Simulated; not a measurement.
## Where V_Li puts its levels in the gap of Li2O (Fm-3m)

Aim: at which Fermi levels does V_Li in Li2O (Fm-3m) change its charge? The model is a cell of 81 host atoms with 1 Li taken out.

Main program and level: unnamed code; place-levels on PBEsol runs: charge-transition levels and formation energies with image-charge correction and potential alignment at the atomic sites; PAW set soft_1.

## (1) Set-up

The cell holds 80 atoms: 53 Li and 27 O. Cell: a = 9.712 Å, b = 9.712 Å, c = 9.712 Å, α = 60.0°, β = 60.0°, γ = 60.0°. It derives from Li2O (space group Fm-3m). Nearest the centre at fractional (0.250, 0.583, 0.583): O26 at 1.98 Å, O44 at 1.98 Å, O50 at 1.98 Å, O53 at 1.98 Å, Li40 at 2.29 Å, Li16 at 2.29 Å, Li22 at 2.29 Å, Li25 at 2.29 Å.

Screening for the image-charge correction: ε∞ = 2.94, ε0 = 7.44, from a response run on this crystal (DFPT, PBEsol) at that run's own cell.

The cell's shortest repeat is 9.7 Å.

## (2) Charge states

A transition level is the Fermi level at which two charge states cost the same, so each charge needs its own total energy, at its own relaxed structure.

Random displacements of about 0.05 Å break the site symmetry at the start, so that the relaxation can reach a distorted minimum if there is one. Forces are taken at one point at (¼, ¼, ¼). The cell holds 1 electron more than the neutral one, with a uniform background that keeps it neutral on the whole.

The sampling was tested on the host first: at the k-points planned (1x1x1 shifted 0.25 0.25 0.25) its energy lies 0.004 eV an atom from the dense-mesh value, under the bound of 0.02 eV set for this test; that bounds the host's error, not the defect's.

One state's input; the others differ in charge, spin, start and seed, and in occupations where the table says so.

qm1.relax/input.yaml

```yaml
crystal:
  lattice:
    - [0.0, 6.86718926, 6.86718926]
    - [6.86718926, 0.0, 6.86718926]
    - [6.86718926, 6.86718926, 0.0]
  atoms:
    - { symbol: Li, position: [0.25, 0.25, 0.25] }
    - { symbol: Li, position: [0.08333333, 0.08333333, 0.08333333] }
[... 1 atom line left out ...]
    - { symbol: Li, position: [0.25, 0.25, 0.58333333] }
[... 2 atom lines left out ...]
    - { symbol: Li, position: [0.25, 0.25, 0.91666667] }
[... 8 atom lines left out ...]
    - { symbol: Li, position: [0.08333333, 0.41666667, 0.75] }
[... 1 atom line left out ...]
    - { symbol: Li, position: [0.25, 0.91666667, 0.25] }
[... 2 atom lines left out ...]
    - { symbol: Li, position: [0.25, 0.91666667, 0.58333333] }
    - { symbol: Li, position: [0.08333333, 0.75, 0.41666667] }
[... 2 atom lines left out ...]
    - { symbol: Li, position: [0.08333333, 0.75, 0.75] }
    - { symbol: O, position: [0.0, 0.66666667, 0.66666667] }
[... 3 atom lines left out ...]
    - { symbol: Li, position: [0.58333333, 0.25, 0.58333333] }
[... 5 atom lines left out ...]
    - { symbol: Li, position: [0.58333333, 0.58333333, 0.25] }
[... 2 atom lines left out ...]
    - { symbol: Li, position: [0.58333333, 0.58333333, 0.58333333] }
    - { symbol: Li, position: [0.41666667, 0.41666667, 0.41666667] }
[... 2 atom lines left out ...]
    - { symbol: Li, position: [0.41666667, 0.41666667, 0.75] }
    - { symbol: O, position: [0.33333333, 0.33333333, 0.66666667] }
[... 4 atom lines left out ...]
    - { symbol: Li, position: [0.41666667, 0.75, 0.41666667] }
    - { symbol: O, position: [0.33333333, 0.66666667, 0.33333333] }
[... 2 atom lines left out ...]
    - { symbol: O, position: [0.33333333, 0.66666667, 0.66666667] }
[... 12 atom lines left out ...]
    - { symbol: Li, position: [0.91666667, 0.58333333, 0.58333333] }
[... 2 atom lines left out ...]
    - { symbol: Li, position: [0.91666667, 0.58333333, 0.91666667] }
[... 5 atom lines left out ...]
    - { symbol: Li, position: [0.91666667, 0.91666667, 0.58333333] }
[... 4 atom lines left out ...]
    - { symbol: O, position: [0.66666667, 0.66666667, 0.66666667] }
  host:
    repeats: [3, 3, 3]
    atoms:
      - { symbol: Li, position: [0.75, 0.75, 0.75] }
      - { symbol: Li, position: [0.25, 0.25, 0.25] }
      - { symbol: O, position: [0.0, 0.0, 0.0] }
total_charge: -1
basis:
  ecutwfc: 420
  xc_grid: 2
hamiltonian:
  xc: pbesol
  pseudopotentials: { kind: paw, paw: { folder: soft_1 }, xc_functional: pbe }
kpoints:
  mp_grid: { grid: [1, 1, 1], shift: [0.25, 0.25, 0.25] }
scf:
  occupations: { method: fixed }
  max_iter: 100
output:
  forces: true
  charged_corrections:
    epsilon: 2.94
    static_epsilon: 7.44
    defect_position: [0.25, 0.583333, 0.583333]
relax:
  f_tol: 0.02
  max_steps: 80
  random_displacement: { amplitude: 0.05, seed: 1682 }
checkpoint:
  write: "../qm1.relax.run"
  compress: false
  write_wavefunctions: true
  write_every: 100000
```

On the command line:

```console
$ dft run input.yaml --threads 4 --pin off --max-ram 7536MiB --backend cpu --events-out ev --progress --plain --runs-dir out
```

The relaxed structure is kept and the sampling changed to a 2×2×2 shifted mesh.

The run of this state that the levels use, under PBEsol:

qm1.point/input.yaml

```yaml
crystal:
  checkpoint: "../qm1.relax.run"
  host: checkpoint
total_charge: -1
basis:
  ecutwfc: 420
  xc_grid: 2
hamiltonian:
  xc: pbesol
  pseudopotentials: { kind: paw, paw: { folder: soft_1 }, xc_functional: pbe }
kpoints:
  mp_grid: { grid: [2, 2, 2], shift: [0.5, 0.5, 0.5] }
scf:
  occupations: { method: fermi_dirac, width: 0.01 }
  max_iter: 100
output:
  forces: true
  eigenvalues: true
  charged_corrections:
    epsilon: 2.94
    static_epsilon: 7.44
    defect_position: [0.25, 0.583333, 0.583333]
  eigenstates: { localisation: true }
  populations: true
  band_densities: [{ bands: [v1, v1] }, { bands: [c1, c1] }]
  write_density: true
  write_potential: true
  volumetric_format: npy
  elf: true
checkpoint:
  read: "../qm1.relax.run"
  write: "../qm1.point.run"
  compress: false
  write_wavefunctions: false
  write_every: 100000
```

Relaxations under PBEsol at one point at (¼, ¼, ¼); times on 4 threads of Intel Xeon 6975P-C (Granite Rapids), shared host:

```tsv
charge	moment (μB)	occupations	outcome	steps	largest displacement against the far atoms (Å)	time
−1	0	fixed	converged	6	0.24	32 s
0	1	fixed	converged	6	0.24	2.6 min
+1	0	fixed	not converged	-	-	25 s
+1	0	fermi-dirac	converged	5	0.24	30 s
+1	2	fixed	converged	5	0.23	73 s
```

Single points under PBEsol at a 2×2×2 shifted mesh; times on 4 threads of Intel Xeon 6975P-C (Granite Rapids), shared host:

```tsv
charge	moment (μB)	occupations	outcome	time
−1	0	fermi-dirac	converged	33 s
0	1	fermi-dirac	converged	1.7 min
+1	0	fermi-dirac	converged	44 s
+1	2	fermi-dirac	converged	1.8 min
```

Distances (Å) from the ideal centre to the nearest atoms after relaxation with PBEsol:

```tsv
charge	moment (μB)	1.	2.	3.	4.	5.	6.
−1	0	Li 2.05	Li 2.05	Li 2.05	Li 2.06	Li 2.06	Li 2.06
0	1	Li 2.05	Li 2.06	Li 2.06	Li 2.07	Li 2.08	Li 2.09
+1	0	Li 2.05	Li 2.06	Li 2.06	Li 2.08	Li 2.08	Li 2.09
+1	2	Li 2.06	Li 2.06	Li 2.07	Li 2.08	Li 2.08	Li 2.08
```

## (3) place-levels, PBEsol

A charged cell interacts with its images and the background, and its potential has another zero than the host's. place-levels removes the first by a point-charge model, screened by the static dielectric constant since the ions have relaxed around the charge, and the second by comparing potentials at atoms far from the defect.

The host is a run of the defect-free crystal in the same cutoffs, grids and k-points, so that basis and sampling errors cancel in part in the differences. The host is run in a cell of 3 atoms on a matching mesh. Its band edges are searched through the zone by a band path, so the gap is smaller than, or equal to, that on the mesh. Chemical potentials are energies per atom of Li (bcc), run with the same functional and cutoff.

levels.point.yaml

```yaml
host:
  run: host.point.run
states: [qm1.point.run, q0_M1.point.run, qp1.point.run, qp1_M2.point.run]
geometry_from:
  qm1.point.run: qm1.relax.run
  q0_M1.point.run: q0_M1.relax.run
  qp1.point.run: qp1.relax_smeared.run
  qp1_M2.point.run: qp1_M2.relax.run
  host.point.run: host.relax.run
chemical_potentials:
  Li:
    energy: -202.997011
    dataset: <sha256 of the dataset>
epsilon: 2.94
static_epsilon: 7.44
vertical:
  - { from: qm1.point.run, to: qm1.point_neutral.run }
  - { from: qp1.point.run, to: qp1.point_neutral.run }
  - { from: qp1_M2.point.run, to: qp1_M2.point_neutral.run }
```

On the command line:

```console
$ dft place-levels levels.point.yaml -- --threads 4 --pin off --max-ram 7536MiB
```

Numbers of over 12 decimals in the logs are rounded to 6 here.

The program printed:

```text
[... repeated set-up lines and file paths are left out, and long positions are rounded to six places ...]
(+1/0) 0.000 eV above the valence edge (-0.237 eV without the band-filling correction), 4.880 eV under the conduction edge
(0/-1) 0.262 eV above the valence edge, 4.618 eV under the conduction edge
formation energy of charge +1: +3.623 eV with the Fermi level at the valence edge
formation energy of charge 0: +3.623 eV with the Fermi level at the valence edge
formation energy of charge -1: +3.885 eV with the Fermi level at the valence edge
vertical -1 to 0: no energy, since no alignment is typed
  the change from vertical[0].from (qm1.point.run) to vertical[0].to (qm1.point_neutral.run): by its potential at epsilon 2.94 it stands at 0.283 0.618 0.618, with an rms radius of about 5.2 Å (3.0 3.0 3.0 Å across the planes of the cell's vectors); [...]
vertical +1 to 0: no energy, since no alignment is typed
  the change from vertical[1].from (qp1.point.run) to vertical[1].to (qp1.point_neutral.run): by its potential at epsilon 2.94 it stands at 0.231 0.569 0.565, with an rms radius of about 6.1 Å (3.5 3.5 3.5 Å across the planes of the cell's vectors); [...]
vertical +1 to 0: no energy, since no alignment is typed
  the change from vertical[2].from (qp1_M2.point.run) to vertical[2].to (qp1_M2.point_neutral.run): by its potential at epsilon 2.94 it stands at 0.273 0.606 0.606, with an rms radius of about 5.2 Å (3.0 3.0 3.0 Å across the planes of the cell's vectors); [...]
  edges by pbesol, gap 4.880 eV; the host is sampled to repeats of 19.42 Å
  the defect's cells are sampled to repeats of 19.42 Å, like sampling
  charge +1: -25982.9874 eV with its correction of +0.014 eV, at epsilon 7.44, aligned at sites: -0.3092 eV, mean over 32 atomic sites at or beyond 4.86 Å from the defect at [0.2500, 0.5833, 0.5833], with +0.000000 for the charge's moments and without [...]
  states[2] (qp1.point.run): levels filled in part (TS 0.016 eV): its energy is of no whole electron's
  charge 0: +0.000 eV for its dipole among its images, +0.000 omitted
  states[1] (q0_M1.point.run): levels filled in part (TS 0.006 eV): its energy is of no whole electron's
  charge -1: -25977.0673 eV with its correction of +0.404 eV, at epsilon 7.44, aligned at sites: -0.0806 eV, mean over 32 atomic sites at or beyond 4.86 Å from the defect at [0.2500, 0.5833, 0.5833], with +0.000000 for the charge's moments and without [...]
  charge +1: states[3] (qp1_M2.point.run) stands 0.013 eV higher, with a moment of 2.00 μB against 0.00
  states[3] (qp1_M2.point.run): levels filled in part (TS 0.003 eV): its energy is of no whole electron's
  of states[2] (qp1.point.run): how wide its charge is, is not read beside other atoms or cores, and a band state would take no correction. [...]
  of states[1] (q0_M1.point.run): its displacements don't fall off away from the defect: farther atoms stand 0.017 Å off the host's places. [...]
  of states[0] (qm1.point.run): it parts from the run at its places by a charge that spreads by about 3 Å along one vector (1.4 Å or more is wide), by its potential at epsilon 2.94, taken for that of held ions (one typed too small widens it), where the cell [...]
  of states[3] (qp1_M2.point.run): how wide its charge is, is not read beside other atoms or cores, and a band state would take no correction. [...]
  of vertical[0].from (qm1.point.run): its displacements don't fall off away from the defect: farther atoms stand 0.015 Å off the host's places. [...]
  vertical[0].to (qm1.point_neutral.run): levels filled in part (TS 0.007 eV): its energy is of no whole electron's
  of vertical[0].to (qm1.point_neutral.run): its displacements don't fall off away from the defect: farther atoms stand 0.015 Å off the host's places. [...]
  vertical[1].from (qp1.point.run): levels filled in part (TS 0.016 eV): its energy is of no whole electron's
  of vertical[1].from (qp1.point.run): its displacements don't fall off away from the defect: farther atoms stand 0.017 Å off the host's places. [...]
  vertical[1].to (qp1.point_neutral.run): levels filled in part (TS 0.005 eV): its energy is of no whole electron's
  of vertical[1].to (qp1.point_neutral.run): its displacements don't fall off away from the defect: farther atoms stand 0.017 Å off the host's places. [...]
  vertical[2].from (qp1_M2.point.run): levels filled in part (TS 0.003 eV): its energy is of no whole electron's
  of vertical[2].from (qp1_M2.point.run): its displacements don't fall off away from the defect: farther atoms stand 0.017 Å off the host's places. [...]
  vertical[2].to (qp1_M2.point_neutral.run): levels filled in part (TS 0.006 eV): its energy is of no whole electron's
  of vertical[2].to (qp1_M2.point_neutral.run): its displacements don't fall off away from the defect: farther atoms stand 0.017 Å off the host's places. [...]
```

Elapsed: 0.45 s, on 4 threads of Intel Xeon 6975P-C (Granite Rapids), shared host.

Under PBEsol the gap is 4.88 eV, (+1/0) 0.00 (with band filling), (0/−1) 0.26 eV.

Levels between the charges placed, in eV above the valence top:

```tsv
	gap (eV)	(+1/0)	(0/−1)
PBEsol	4.88	0.00	0.26
```

Corrections by state:

```tsv
charge	moment (μB)	image terms and alignment (eV)	band filling (eV)	ε used	over the lowest of its charge, as the program ranks them, band filling apart (eV)
+1	0.0	0.014	-0.237	7.44	0.000
0	1.0	0.000	-	-	0.000
−1	0.0	0.404	-	7.44	0.000
+1	2.0	0.018	-	7.44	0.013
```

The charged structures listed were also run neutral, and place-levels reads from each pair, by the potential or the spins, how wide the charge is by which they differ; that can be the carrier of either run.

```tsv
charge	rms radius (Å)	spread where it is widest against the cell (Å)	wide from (Å)	reading
+1	6.1	3.50	1.37	wide
−1	5.2	2.98	1.37	wide
```

The neutral runs of these pairs need not share the spin of the lowest neutral state, and very wide values only mean spread over the cell.

From the program's caveats on the states, each cut to its opening words:

- charge +1, +1 (2 μB): how wide its charge is, is not read beside other atoms or cores, and a band state would take no correction
- charge +1: a band-filling correction moves a carrier to the host's band edge, which changes its energy by -0.237 eV
- charge +1, 0 (1 μB), +1 (2 μB): its displacements don't fall off away from the defect: farther atoms stand 0.017 Å off the host's places
- charge 0 (1 μB): its moments are held at its close (magnetization.spin_locking), by a field of 0.002 eV a Bohr magneton, and its energy and levels are of the state that this [...]
- charge −1: it parts from the run at its places by a charge that spreads by about 3 Å along one vector (1.4 Å or more is wide), by its potential at epsilon 2.94, taken for [...]
- charge −1: its displacements don't fall off away from the defect: farther atoms stand 0.015 Å off the host's places
- charge +1 (2 μB): its moments are held at its close (magnetization.spin_locking), by a field of 0.014 eV a Bohr magneton, and its energy and levels are of the state that this [...]

Chemical potentials of the elements' reference phases, run alike. Formation energy by charge state (elemental references; gap 4.88 eV):

```tsv
charge	at valence top (eV)	at conduction bottom (eV)	correction included (eV)
+1	3.62	8.50	-0.22
0	3.62	3.62	0.00
−1	3.89	-0.99	0.40
```

Fermi level (eV), lowest formation energy (eV) and a bar from the least value:
```
     0.00       3.62 ##############################
     0.44       3.44 #############################
     0.89       3.00 ##########################
     1.33       2.56 #######################
     1.77       2.11 ####################
     2.22       1.67 #################
     2.66       1.22 ##############
     3.11       0.78 ############
     3.55       0.33 #########
     3.99      -0.11 ######
     4.44      -0.55 ###
     4.88      -0.99
```

## (4) Levels against the band edges, r2SCAN

r2SCAN on the same structure is run to see how far the result rests on the functional, though not on the errors that semilocal functionals share; the sampling changes too, to one point at (¼, ¼, ¼), so differences hold both changes.

qm1.r2scan/input.yaml

```yaml
crystal:
  checkpoint: "../qm1.relax.run"
  host: checkpoint
total_charge: -1
basis:
  ecutwfc: 500
  xc_grid: 2
hamiltonian:
  xc: r2scan
  pseudopotentials: { kind: paw, paw: { folder: soft_1 } }
kpoints:
  mp_grid: { grid: [1, 1, 1], shift: [0.25, 0.25, 0.25] }
scf:
  occupations: { method: fermi_dirac, width: 0.01 }
  max_iter: 100
output:
  forces: true
  eigenvalues: true
  charged_corrections:
    epsilon: 2.94
    static_epsilon: 7.44
    defect_position: [0.25, 0.583333, 0.583333]
  eigenstates: { localisation: true }
  populations: true
  band_densities: [{ bands: [v1, v1] }, { bands: [c1, c1] }]
  write_density: true
  write_potential: true
  volumetric_format: npy
  elf: true
checkpoint:
  write: "../qm1.r2scan.run"
  compress: false
  write_wavefunctions: false
  write_every: 100000
```

Elapsed: 20 s, on 4 threads; peak memory 1.6 GiB.

levels.r2scan.yaml

```yaml
host:
  run: host.r2scan.run
states: [qm1.r2scan.run, q0_M1.r2scan.run, qp1.r2scan.run, qp1_M2.r2scan.run]
geometry_from:
  qm1.r2scan.run: qm1.relax.run
  q0_M1.r2scan.run: q0_M1.relax.run
  qp1.r2scan.run: qp1.relax_smeared.run
  qp1_M2.r2scan.run: qp1_M2.relax.run
  host.r2scan.run: host.relax.run
chemical_potentials:
  Li:
    energy: -205.132397
    dataset: <sha256 of the dataset>
```

On the command line:

```console
$ dft place-levels levels.r2scan.yaml -- --threads 4 --pin off --max-ram 7536MiB
```

The program printed:

```text
(+1/0) 0.010 eV beneath the valence edge (-0.136 eV without the band-filling correction), in the valence band
(0/-1) 0.327 eV above the valence edge, 5.425 eV under the conduction edge
formation energy of charge +1: +3.908 eV with the Fermi level at the valence edge
formation energy of charge 0: +3.898 eV with the Fermi level at the valence edge
formation energy of charge -1: +4.225 eV with the Fermi level at the valence edge
  edges by r2scan, gap 5.752 eV; the host is sampled to repeats of 9.71 Å
[... the lines on each state left out ...]
```

Run time: 0.42 s. Hardware: 4 threads.

Under r2SCAN the gap is 5.75 eV, (+1/0) -0.01 (outside the gap) (with band filling), (0/−1) 0.33 eV; the stage before (PBEsol, at other k-points) gave a gap of 4.88 eV and levels within 0.06 eV of these.

## (5) The ladder

Levels between neighbouring charges, in eV above each run's own valence top:

```tsv
	gap (eV)	(+1/0)	(0/−1)	CPU time a state at this stage (restarts are quicker than cold starts)
PBEsol, 2×2×2 shifted mesh	4.88	0.00	0.26	4.3 min
r2SCAN on PBEsol structures, (¼, ¼, ¼)	5.75	-0.01	0.33	2.5 min
```

## (6) What came out

* gap of the host: 4.88 eV (PBEsol)
* level (plus 1/0): 0.00 eV above the valence top (-0.24 eV above the valence top without the band-filling term)
* level (0/minus 1): 0.26 eV above the valence top
* lowest of the charges placed, just above the valence top (0.02 eV): 0
* lowest of the charges placed, just below the conduction bottom (0.02 eV): −1
* lowest formation energy at mid-gap of the charges run, elemental references: 1.45 eV

What this shows: Of the charges placed (−1, 0 and +1), the lowest changes at 0.26 eV (0/−1) above the valence top, in a gap of 4.88 eV. (0/−1) lies nearer to a band edge than the share of the finite-size correction in it (0.40 eV), and that correction holds for a localised charge alone. Charges below −1 were not placed, so these runs say nothing of levels that involve them. States placed: +1 at 0 μB and 2 μB; 0 at 1 μB; −1 at 0 μB. Other spin states or structures, where not listed, weren't placed. The program finds carriers beyond a band edge of the host and adds a band-filling term at charge +1 (-0.24 eV); steps to such a charge show no bound level, and a defect level inside a band would be read the same way. What this leaves open: PBEsol makes the gap too small and tends to spread out bound carriers; where a gas molecule sets a chemical potential or the host's formation energy, its binding is uncorrected.

[Logs are printed without paths, hosts, clocks, repeated set-up lines and the standing remarks that a program may print on its own settings, such as how far it seeks lower states.]

[Hosts, paths, dates, database ids (printed as entryN), source tags and the programs' standing remarks are cut or masked in the printed files.]

[Where a table of states has a column of steps, it counts the stored structures, which are thinned; the runs took as many ionic steps or more.]

[A defect's name tells the site on which it was built; relaxed atoms can leave that site.]

[For some hosts the program warned that the k-mesh of the response run may be too coarse for force constants and the static dielectric constant; such warnings are not shown here.]
